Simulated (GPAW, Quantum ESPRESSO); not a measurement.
# B K ELNES/XANES of Be2B (Fm-3m) from DFT, part 2 of 4

Do two independent programs agree on the B K edge of Be2B (Fm-3m)? The same cell and functional are run with XSpectra and with GPAW.

Quantum ESPRESSO 7.5 and GPAW 26.7.0; core-hole supercells, plane-wave PAW LDA.

So far. Step 2 (Ground state of the crystal (Quantum ESPRESSO)): The mesh shows no gap, so the system is treated as a metal and the core electron is put at the Fermi level (neutral cell). Step 3 (Spectrum without a core hole, B atom 1 (Quantum …): Main maxima below 24 eV (height): 0.7 eV (0.84), 10.8 eV (1.28), 12.6 eV (1.51), 13.9 eV (2.24), 15.4 eV (2.62), 17.2 eV (1.37) and 19.8 eV (1.36). A K edge sees empty p states on the absorber.

## (6) The atom with a core hole (Quantum ESPRESSO)

Level of this step: all-electron atom with a core hole and its PAW potential, LDA, scalar-relativistic (Quantum ESPRESSO).

The frozen core must hold the hole, so the absorber gets a data set of its own.

Input file B.lda-n-kjpaw-1sch.ld1.in:

```
&input
   title='B', zed=5., rel=1, iswitch=3, dft='PZ',
   config='1s1 2s2 2p1'
/
&inputp
   file_pseudopw='B.lda-n-kjpaw-1sch.UPF', author='',
   lpaw=.true.,
   pseudotype=3,
   lloc=-1,
   rcloc=1.2,
   which_augfun='PSQ',
   rmatch_augfun_nc=.true.,
   nlcc=.true.,
   new_core_ps=.true.,
   rcore=0.9,
   tm=.true.,
   zval=4,
   lgipaw_reconstruction=.true., use_paw_as_gipaw=.true.
/
4
2S  1  0  2.00  0.00  1.00  1.20  0.0
2S  1  0  0.00  3.00  1.00  1.20  0.0
2P  2  1  1.00  0.00  1.00  1.40  0.0
2P  2  1  0.00  1.50  1.00  1.40  0.0
```

The run is started by

```
$ ld1.x < B.lda-n-kjpaw-1sch.ld1.in > B.lda-n-kjpaw-1sch.ld1.out
```

What it wrote:

```text
     [... banner and references ...]
PAW data will be used for GIPAW calculation
     --------------------------- All-electron run ----------------------------

     B
     scalar relativistic calculation

     atomic number is  5.00
     dft =PZ   lsd =0 sic =0 latt =0  beta=0.20 tr2=1.0E-14
     Exchange-correlation= PZ
                           (   1   1   0   0   0   0   0)
     mesh =1059 r(mesh) = 101.04461 a.u. xmin = -7.00 dx = 0.01250
     1 Ry =  13.60569312 eV, c = 137.03599908

     n l     nl                  e(Ry)          e(Ha)          e(eV)
     1 0     1S 1( 1.00)       -17.0535        -8.5268      -232.0250
     2 0     2S 1( 2.00)        -1.7293        -0.8647       -23.5289
     2 1     2P 1( 1.00)        -1.3076        -0.6538       -17.7905

     final scf error:  4.4E-15 reached in  26 iterations

     Etot =     -33.644647 Ry,     -16.822323 Ha,    -457.758739 eV

     Ekin =      33.384661 Ry,      16.692330 Ha,     454.221450 eV
     Encl =     -75.747312 Ry,     -37.873656 Ha,   -1030.594678 eV
     Eh   =      13.238966 Ry,       6.619483 Ha,     180.125302 eV
     Exc  =      -4.520961 Ry,      -2.260481 Ha,     -61.510813 eV

     normalization and overlap integrals

     s(1S/1S) =  1.000000  <r> =   0.3121  <r2> =    0.1312  r(max) =   0.2051
     s(1S/2S) = -0.000100
     s(2S/2S) =  1.000000  <r> =   1.5801  <r2> =    2.9664  r(max) =   1.2720
     s(2P/2P) =  1.000000  <r> =   1.4946  <r2> =    2.7870  r(max) =   1.1086

     ------------------------ End of All-electron run ------------------------

     --------------------- Generating PAW atomic setup --------------------

      Generating local potential from pseudized AE potential:
      Matching radius rcloc =   1.2000

[...]
(   1   1   0   0   0   0   0)
     mesh =1059 r(mesh) = 101.04461 a.u. xmin = -7.00 dx = 0.01250
     1 Ry =  13.60569312 eV, c = 137.03599908

     n l     nl                  e(Ry)          e(Ha)          e(eV)
[...]
final scf error:  4.4E-15 reached in  26 iterations

     Etot =     -33.644647 Ry,     -16.822323 Ha,    -457.758739 eV

     Ekin =      33.384661 Ry,      16.692330 Ha,     454.221450 eV
     Encl =     -75.747312 Ry,     -37.873656 Ha,   -1030.594678 eV
     Eh   =      13.238966 Ry,       6.619483 Ha,     180.125302 eV
     Exc  =      -4.520961 Ry,      -2.260481 Ha,     -61.510813 eV

     normalization and overlap integrals

     s(1S/1S) =  1.000000  <r> =   0.3121  <r2> =    0.1312  r(max) =   0.2051
     s(1S/2S) = -0.000100
     s(2S/2S) =  1.000000  <r> =   1.5801  <r2> =    2.9664  r(max) =   1.2720
     s(2P/2P) =  1.000000  <r> =   1.4946  <r2> =    2.7870  r(max) =   1.1086

     ------------------------ End of All-electron run ------------------------

     ---------------------- Testing the pseudopotential ----------------------

     B
     scalar relativistic calculation

     atomic number is  5.00   valence charge is  4.00
     dft = SLA  PZ   NOGX NOGC   lsd =0 sic =0 latt =0  beta=0.20 tr2=1.0E-14
     mesh =1059 r(mesh) = 101.04461 xmin = -7.00 dx = 0.01250

     n l     nl             e AE (Ry)        e PS (Ry)    De AE-PS (Ry)
     1 0     2S   1( 2.00)       -1.72934       -1.72935        0.00001
     2 1     2P   1( 1.00)       -1.30758       -1.30759        0.00001

     eps = 4.6E-15  iter =  3

     Etot =     -33.644647 Ry,     -16.822323 Ha,    -457.758739 eV
     Etotps =   -11.680804 Ry,      -5.840402 Ha,    -158.925428 eV

     Ekin =       9.799723 Ry,       4.899861 Ha,     133.332021 eV
     Encl =     -22.224941 Ry,     -11.112471 Ha,    -302.385734 eV
     Ehrt =       5.265375 Ry,       2.632687 Ha,      71.639073 eV
     Ecxc =      -4.520960 Ry,      -2.260480 Ha,     -61.510788 eV
     (Ecc =      -0.176193 Ry,      -0.088096 Ha,      -2.397224 eV)

     ---------------------- End of pseudopotential test ----------------------
```

Wall time 0.66 s (1 MPI rank of Arm Neoverse V1, shared host); peak memory 0.12 GiB.

## (7) Supercell with XCH, B atom 1 (Quantum ESPRESSO)

The holes are 6.6 Å apart. The excited electron is kept in the cell, where it fills the lowest empty states and screens the hole.

Input file scf.in:

```
&control
   calculation='scf', prefix='x', pseudo_dir='../pp', outdir='tmp', tprnfor=.true.
/
&system
   ibrav=0, nat=24, ntyp=3, nbnd=35
   ecutwfc=57, ecutrho=350
   occupations='smearing', smearing='mv', degauss=0.015
/
&electrons
   conv_thr=2.4e-07, electron_maxstep=120
   mixing_beta=0.5
/
ATOMIC_SPECIES
B0 1.0 B.lda-n-kjpaw-1sch.UPF
B 1.0 B.lda-n-kjpaw.UPF
Be 1.0 Be.lda-n-kjpaw.UPF
CELL_PARAMETERS angstrom
  0.00000000 4.67000000 4.67000000
  4.67000000 0.00000000 4.67000000
  4.67000000 4.67000000 0.00000000
ATOMIC_POSITIONS crystal
B0   0.00000000 0.00000000 0.00000000
B    0.00000000 0.00000000 0.50000000
B    0.00000000 0.50000000 0.00000000
B    0.50000000 0.00000000 0.00000000
B    0.00000000 0.50000000 0.50000000
B    0.50000000 0.00000000 0.50000000
B    0.50000000 0.50000000 0.00000000
B    0.50000000 0.50000000 0.50000000
Be   0.37500000 0.37500000 0.37500000
Be   0.37500000 0.37500000 0.87500000
Be   0.37500000 0.87500000 0.37500000
Be   0.87500000 0.37500000 0.37500000
Be   0.37500000 0.87500000 0.87500000
Be   0.87500000 0.37500000 0.87500000
Be   0.87500000 0.87500000 0.37500000
Be   0.87500000 0.87500000 0.87500000
Be   0.12500000 0.12500000 0.12500000
Be   0.12500000 0.12500000 0.62500000
Be   0.12500000 0.62500000 0.12500000
Be   0.62500000 0.12500000 0.12500000
Be   0.12500000 0.62500000 0.62500000
Be   0.62500000 0.12500000 0.62500000
Be   0.62500000 0.62500000 0.12500000
Be   0.62500000 0.62500000 0.62500000
K_POINTS automatic
5 5 5 0 0 0
```

The run is started by

```
$ OMP_NUM_THREADS=1 mpirun --oversubscribe --bind-to none -np 4 pw.x -nk 4 -in scf.in > scf.out
```

What it wrote:

```text
     [... banner and references ...]
[banner, memory and clock lines left out]
using ibrav=0 with symmetry is DISCOURAGED, use correct ibrav instead

     G-vector sticks info

     bravais-lattice index     =            0
     lattice parameter (alat)  =      12.4805  a.u.
     unit-cell volume          =    1374.6028 (a.u.)^3
     number of atoms/cell      =           24
     number of atomic types    =            3
     number of electrons       =        57.00
     number of Kohn-Sham states=           35
     kinetic-energy cutoff     =      57.0000  Ry
     charge density cutoff     =     350.0000  Ry
     scf convergence threshold =      2.4E-07
     mixing beta               =       0.5000
     number of iterations used =            8  plain     mixing
     Exchange-correlation= SLA  PZ   NOGX NOGC
                           (   1   1   0   0   0   0   0)

     celldm(1)=  12.480464  celldm(2)=   0.000000  celldm(3)=   0.000000
     celldm(4)=   0.000000  celldm(5)=   0.000000  celldm(6)=   0.000000

     crystal axes: (cart. coord. in units of alat)
               a(1) = (   0.000000   0.707107   0.707107 )
               a(2) = (   0.707107   0.000000   0.707107 )
               a(3) = (   0.707107   0.707107   0.000000 )

     reciprocal axes: (cart. coord. in units 2 pi/alat)
               b(1) = ( -0.707107  0.707107  0.707107 )
               b(2) = (  0.707107 -0.707107  0.707107 )
               b(3) = (  0.707107  0.707107 -0.707107 )

     ../pp/B.lda-n-kjpaw-1sch.UPF
     Pseudo is Projector augmented-wave + core cor, Zval =  4.0
     Shape of augmentation charge: PSQ
     Using radial grid of 1059 points,  4 beta functions with:
[...]
iteration # 24     ecut=    57.00 Ry     beta= 0.50
     Davidson diagonalization with overlap
     ethr =  9.49E-09,  avg # of iterations =  3.9

     negative rho (up, down):  3.528E-05 0.000E+00

     End of self-consistent calculation

          k = 0.0000 0.0000 0.0000 (  9841 PWs)   bands (ev):

    -4.9577  -2.6159  -1.6028  -1.6028  -1.6028  -0.9488  -0.7222  -0.7222
    -0.2796  -0.2796  -0.2796  -0.1349   1.3541   1.3541   1.3541   3.3988
     3.3988   3.3988   3.7297   3.7297   3.7297   6.0488   6.0488   6.0488
     6.6607   6.6607   6.6607   6.6660   6.6660   8.5240   8.5240   8.5240
     9.0238   9.4841   9.4843

     [... bands of 9 further k-points ...]

     the Fermi energy is     6.0818 ev

!    total energy              =    -193.23739424 Ry
     total all-electron energy =      -847.315374 Ry
     estimated scf accuracy    <       0.00000023 Ry
     smearing contrib. (-TS)   =       0.00020980 Ry
     internal energy E=F+TS    =    -193.23760404 Ry

     The total energy is F=E-TS. E is the sum of the following terms:
     one-electron contribution =      46.61523830 Ry
     hartree contribution      =       6.35760701 Ry
     xc contribution           =     -49.64432618 Ry
     ewald contribution        =    -100.11001039 Ry
     one-center paw contrib.   =     -96.45611277 Ry

     convergence has been achieved in  24 iterations

     negative rho (up, down):  3.528E-05 0.000E+00

     Forces acting on atoms (cartesian axes, Ry/au):

     atom    1 type  1   force =     0.00000000    0.00000000    0.00000000
     atom    2 type  2   force =     0.00000000    0.00000000    0.00000000
     atom    3 type  2   force =    -0.00000000   -0.00000000   -0.00000000
[...]
atom   23 type  3   force =     0.00112230    0.00112230   -0.00112230
     atom   24 type  3   force =    -0.00112230   -0.00112230   -0.00112230

     Total force =     0.065750     Total SCF correction =     0.000161

     XML data file, charge density, pseudopotentials, collected wavefunctions
```

Wall time 81 s (4 MPI ranks); peak memory 0.21 GiB.

Energy with the hole: -11528.313 eV, cores included.

## (8) Spectrum with XCH, B atom 1 (Quantum ESPRESSO)

The Lanczos recursion gives the spectrum without computing empty bands; each polarisation needs a run of its own on the full k mesh. xe0 is set between filled and empty states, and states below it are cut, here at the Fermi level, which holds the excited electron. The file of filecore holds the core orbital, taken from the hole-free data set.

Input file xspectra.in:

```
&input_xspectra
   calculation='xanes_dipole', edge='K'
   prefix='x', outdir='tmp', xiabs=1, xe0=6.0818
   xonly_plot=.false., x_save_file='xanes.sav'
   xniter=3000, xcheck_conv=20, xerror=0.005
   xcoordcrys=.false., xepsilon(1)=1, xepsilon(2)=0, xepsilon(3)=0
/
&plot
   xnepoint=413, xemin=-10, xemax=45, terminator=.true., cut_occ_states=.true.
   xgamma=0.4
/
&pseudos
   filecore='../B.wfc'
/
&cut_occ
   cut_desmooth=0.1, cut_stepl=0.05, cut_stepu=0.05, cut_ierror=1e-5
/
6 6 6 0 0 0
```

The run is started by

```
$ OMP_NUM_THREADS=1 mpirun --oversubscribe --bind-to none -np 4 xspectra.x -nk 4 -in xspectra.in > xspectra.out
```

What it wrote:

```text
     [... banner and references ...]
Reading input_file

     calculation: xanes_dipole

     xepsilon  [cartesian coordinates]:   1.000000   0.000000   0.000000

     xonly_plot: FALSE
        => complete calculation: Lanczos + spectrum plot

     filecore (core-wavefunction file): ../B.wfc

     main plot parameters:
        cut_occ_states: TRUE
        gamma_mode:  constant
        -> using xgamma [eV]:  0.40
        xemin [eV]: -10.00
        xemax [eV]:  45.00
        xnepoint:  413
        xe0 [eV]:   6.081800 (energy zero read in input file)

     WARNING: variable ef_r is obsolete

                      Reading SCF save directory: x.save

     tmp/x.save/

     Exchange-correlation= PZ
                           (   1   1   0   0   0   0   0)

     G-vector sticks info

     negative rho (up, down):  3.528E-05 0.000E+00

                           Getting the Fermi energy

     From SCF save directory:
        ehomo [eV]:    6.4148 (highest occupied level)
        elumo [eV]:    6.4534 (lowest occupied level)
        ef    [eV]:    6.4148

     -> ef (in eV) will be written in x_save_file

                           Energy zero of the spectrum

     -> ef will NOT be used as energy zero of the spectrum
       (because xe0 read in input file)

     G-vector sticks info

     bravais-lattice index     =            0
     lattice parameter (alat)  =      12.4805  a.u.
     unit-cell volume          =    1374.6028 (a.u.)^3
     number of atoms/cell      =           24
     number of atomic types    =            3
     number of electrons       =        57.00
     number of Kohn-Sham states=           35
     kinetic-energy cutoff     =      57.0000  Ry
     charge density cutoff     =     350.0000  Ry
     Exchange-correlation= PZ
                           (   1   1   0   0   0   0   0)

     celldm(1)=  12.480464  celldm(2)=   0.000000  celldm(3)=   0.000000
     celldm(4)=   0.000000  celldm(5)=   0.000000  celldm(6)=   0.000000

     crystal axes: (cart. coord. in units of alat)
               a(1) = (   0.000000   0.707107   0.707107 )
               a(2) = (   0.707107   0.000000   0.707107 )
               a(3) = (   0.707107   0.707107   0.000000 )

     reciprocal axes: (cart. coord. in units 2 pi/alat)
               b(1) = ( -0.707107  0.707107  0.707107 )
               b(2) = (  0.707107 -0.707107  0.707107 )
               b(3) = (  0.707107  0.707107 -0.707107 )

     ../pp/B.lda-n-kjpaw-1sch.UPF
     Pseudo is Projector augmented-wave + core cor, Zval =  4.0
     Shape of augmentation charge: PSQ
     Using radial grid of 1059 points,  4 beta functions with:
                l(1) =   0
                l(2) =   0
                l(3) =   1
                l(4) =   1
     Q(r) pseudized with 0 coefficients

     ../pp/B.lda-n-kjpaw.UPF
     Pseudo is Projector augmented-wave + core cor, Zval =  3.0
     Shape of augmentation charge: PSQ
     Using radial grid of 1059 points,  4 beta functions with:
                l(1) =   0
                l(2) =   0
                l(3) =   1
                l(4) =   1
     Q(r) pseudized with 0 coefficients

     PseudoPot. #3 for Be:     Pseudo is Projector augmented-wave + core cor, Zval =  2.0

     atomic species   valence    mass     pseudopotential
     B0                4.00     1.00000     B ( 1.00)
     B                 3.00     1.00000     B ( 1.00)
     Be                2.00     1.00000     Be( 1.00)

     48 Sym. Ops., with inversion, found

   Cartesian axes

     site n.     atom                  positions (alat units)
         1        B0     tau(   1) = (   0.0000000   0.0000000   0.0000000  )
         2        B      tau(   2) = (   0.3535534   0.3535534   0.0000000  )
         3        B      tau(   3) = (   0.3535534   0.0000000   0.3535534  )
         4        B      tau(   4) = (   0.0000000   0.3535534   0.3535534  )
         5        B      tau(   5) = (   0.7071068   0.3535534   0.3535534  )
         6        B      tau(   6) = (   0.3535534   0.7071068   0.3535534  )
[...]
22        Be     tau(  22) = (   0.5303301   0.8838835   0.5303301  )
        23        Be     tau(  23) = (   0.5303301   0.5303301   0.8838835  )
        24        Be     tau(  24) = (   0.8838835   0.8838835   0.8838835  )

     number of k points=   216  Marzari-Vanderbilt smearing, width (Ry)=  0.0150

     Number of k-points >= 100: set verbosity='high' to print them.

     Dense  grid:   151861 G-vectors     FFT dimensions: (  75,  75,  75)

     Smooth grid:    79663 G-vectors     FFT dimensions: (  60,  60,  60)

     The potential is recalculated from file :
     tmp/x.save/charge-density

     negative rho (up, down):  3.528E-05 0.000E+00
     Starting wfcs are   96 atomic wfcs
     Checking if some PAW data can be deallocated...

               Reading core wavefunction file for the absorbing atom

     ../B.wfc successfully read

                              Attributing the PAW radii
                     for the absorbing atom [units: Bohr radius]

        PAW proj 1: r_paw(l= 0)= 1.80  (1.5*r_cut)
        PAW proj 2: r_paw(l= 0)= 1.80  (1.5*r_cut)
        PAW proj 3: r_paw(l= 1)= 2.10  (1.5*r_cut)
        PAW proj 4: r_paw(l= 1)= 2.10  (1.5*r_cut)

        NB: The calculation will not necessary use all these r_paw values.
            - For a edge in the electric-dipole approximation,
              only the r_paw(l=1) values are used.
            - For a K edge in the electric-quadrupole approximation,
              only the r_paw(l=2) values are used.

            - For a L2 or L3 edge in the electric-quadrupole approximation,

              all projectors (s, p and d) are used.

                          Starting XANES calculation
                     in the electric dipole approximation

     Method of calculation based on the Lanczos recursion algorithm
        - STEP 1: Construction of a kpoint-dependent Lanczos basis,
          in which the Hamiltonian is tridiagonal (each 'iter'
          corresponds to the calculation of one more Lanczos vector)
        - STEP 2: Calculation of the cross-section as a continued fraction
          averaged over the k-points.

     ... Begin STEP 1 ...

        Radial transition matrix element(s) used in the calculation of the
        initial vector of the Lanczos basis (|tilde{phi}_abs> normalized)
        | For PAW proj. (l=1) #1: radial matrix element =   0.300745362
        | For PAW proj. (l=1) #2: radial matrix element =   0.371558985

NB: the    54 k-point are not all listed below because npool=  4
        |-------------------------------------------------------------
        ! k-point #     1:  ( 0.0000,  0.0000,  0.0000),  0.0093,   1
        |-------------------------------------------------------------
 okvan= T
        |   Norm of the initial Lanczos vector: 0.20578034E+00
        |   Estimated error at iter     20:   1.00483828
        |   Estimated error at iter     40:   0.61200047
        |   Estimated error at iter     60:   0.33474237
        |   Estimated error at iter     80:   0.45102916
        |   Estimated error at iter    100:   0.10542274
[...]
!   => CONVERGED at iter    160 with error=  0.00146223
        |-------------------------------------------------------------
        ! k-point #     2:  ( 0.1179,  0.1179, -0.1179),  0.0093,   1
        |-------------------------------------------------------------
 okvan= T
        |   Norm of the initial Lanczos vector: 0.20578156E+00
[...]
!   => CONVERGED at iter    400 with error=  0.00423464
        |-------------------------------------------------------------
     [... 51 further k-points ...]
        ! k-point #    54:  ( 0.7071,  0.4714, -0.2357),  0.0093,   1
        |-------------------------------------------------------------
 okvan= T
        |   Norm of the initial Lanczos vector: 0.20578198E+00
[...]
|   Estimated error at iter    340:   0.01517780
        |   Estimated error at iter    360:   0.00529148
        |   Estimated error at iter    380:   0.00607751
        !   => CONVERGED at iter    400 with error=  0.00341822

     Results of STEP 1 successfully written in x_save_file
     x_save_file name:
     ->  xanes.sav
     x_save_file version:  2

     ... End STEP 1 ...

     ... Begin STEP 2 ...

     The spectrum is calculated using the following parameters:
        xe0 [eV]:    6.0818
        the occupied states are elimintate from the spectrum
        xemin [eV]: -10.00
        xemax [eV]:  45.00
        xnepoint:  413
        constant broadening parameter [eV]:    0.400
        Core level energy [eV]:  -188.0
         (from electron binding energy of neutral atoms in X-ray data booklet)

     Cross-section successfully written in xanes.dat

     ... End STEP 2 ...

                                END JOB XSpectra
```

Elapsed: 5.4 min, on 4 MPI ranks; peak memory 0.18 GiB.

The B K spectrum, B atom 1, excited-electron core hole (neutral cell) (energy from the energy zero of the input (xe0, at the border of filled and empty states); intensity scaled to a mean of 1 over the first 20 eV; the points at xe0, where the cut of filled states can leave a spike, are interpolated):

| E (eV) | intensity |
| --- | --- |
| -2.00 | 0.04 |
| -1.25 | 0.07 |
| -0.50 | 0.16 |
| 0.25 | 0.51 |
| 1.00 | 0.50 |
| 1.75 | 0.39 |
| 2.50 | 0.19 |
| 3.25 | 0.15 |
| 4.00 | 0.25 |
| 4.75 | 0.54 |
| 5.50 | 0.97 |
| 6.25 | 1.33 |
| 7.00 | 1.00 |
| 7.75 | 1.37 |
| 8.50 | 1.27 |
| 9.25 | 1.39 |
| 10.00 | 1.96 |
| 10.75 | 1.96 |
| 11.50 | 1.79 |
| 12.25 | 2.24 |
| 13.00 | 1.65 |
| 13.75 | 1.54 |
| 14.50 | 1.20 |
| 15.25 | 1.04 |
| 16.00 | 0.64 |
| 16.75 | 0.88 |
| 17.50 | 0.54 |
| 18.25 | 0.30 |
| 19.00 | 0.58 |
| 19.75 | 0.77 |
| 20.50 | 0.29 |
| 21.25 | 0.24 |
| 22.00 | 0.32 |
| 22.75 | 0.51 |
| 23.50 | 0.61 |
| 24.25 | 0.78 |
| 25.00 | 0.63 |
| 25.75 | 0.58 |
| 26.50 | 0.56 |
| 27.25 | 0.48 |
| 28.00 | 0.33 |
| 28.75 | 0.28 |
| 29.50 | 0.33 |
| 30.25 | 0.34 |
| 31.00 | 0.45 |
| 31.75 | 0.63 |

Main maxima below 24 eV (height): 0.5 eV (0.56), 6.2 eV (1.33), 7.9 eV (1.40), 9.9 eV (1.97), 10.8 eV (1.97), 12.2 eV (2.28) and 16.8 eV (0.90). 

The total-energy difference is 189.00 eV. One term is added: -5.56 eV, since the hole is spin-paired here and a spin-polarised one costs that much less in the free atom (computed apart). The photon energy is then 183.44 eV. The functional leaves an error in such absolute values: in the free atom LDA prices this hole 2.2 eV below PBE (computed apart), and PBE is itself good to a few eV.

(Part 2 of 4 ends here.)

[Banner, clock and machine lines of the logs are left out without a mark of their own.]

[Logs are printed without paths, hosts, clocks, repeated set-up lines and the standing remarks that a program may print on its own settings, such as how far it seeks lower states.]

[Hosts, paths, dates, database ids (printed as entryN), source tags and the programs' standing remarks are cut or masked in the printed files.]

[Lists of maxima count a maximum above −3 eV only where it reaches 4 % of the highest in the window and stands out from its surroundings by 2 % of it (1.5 % where it reaches 55 %); shoulders and weaker maxima are passed over, and of the rest the first, up to two pre-edge ones and the few strongest are named.]
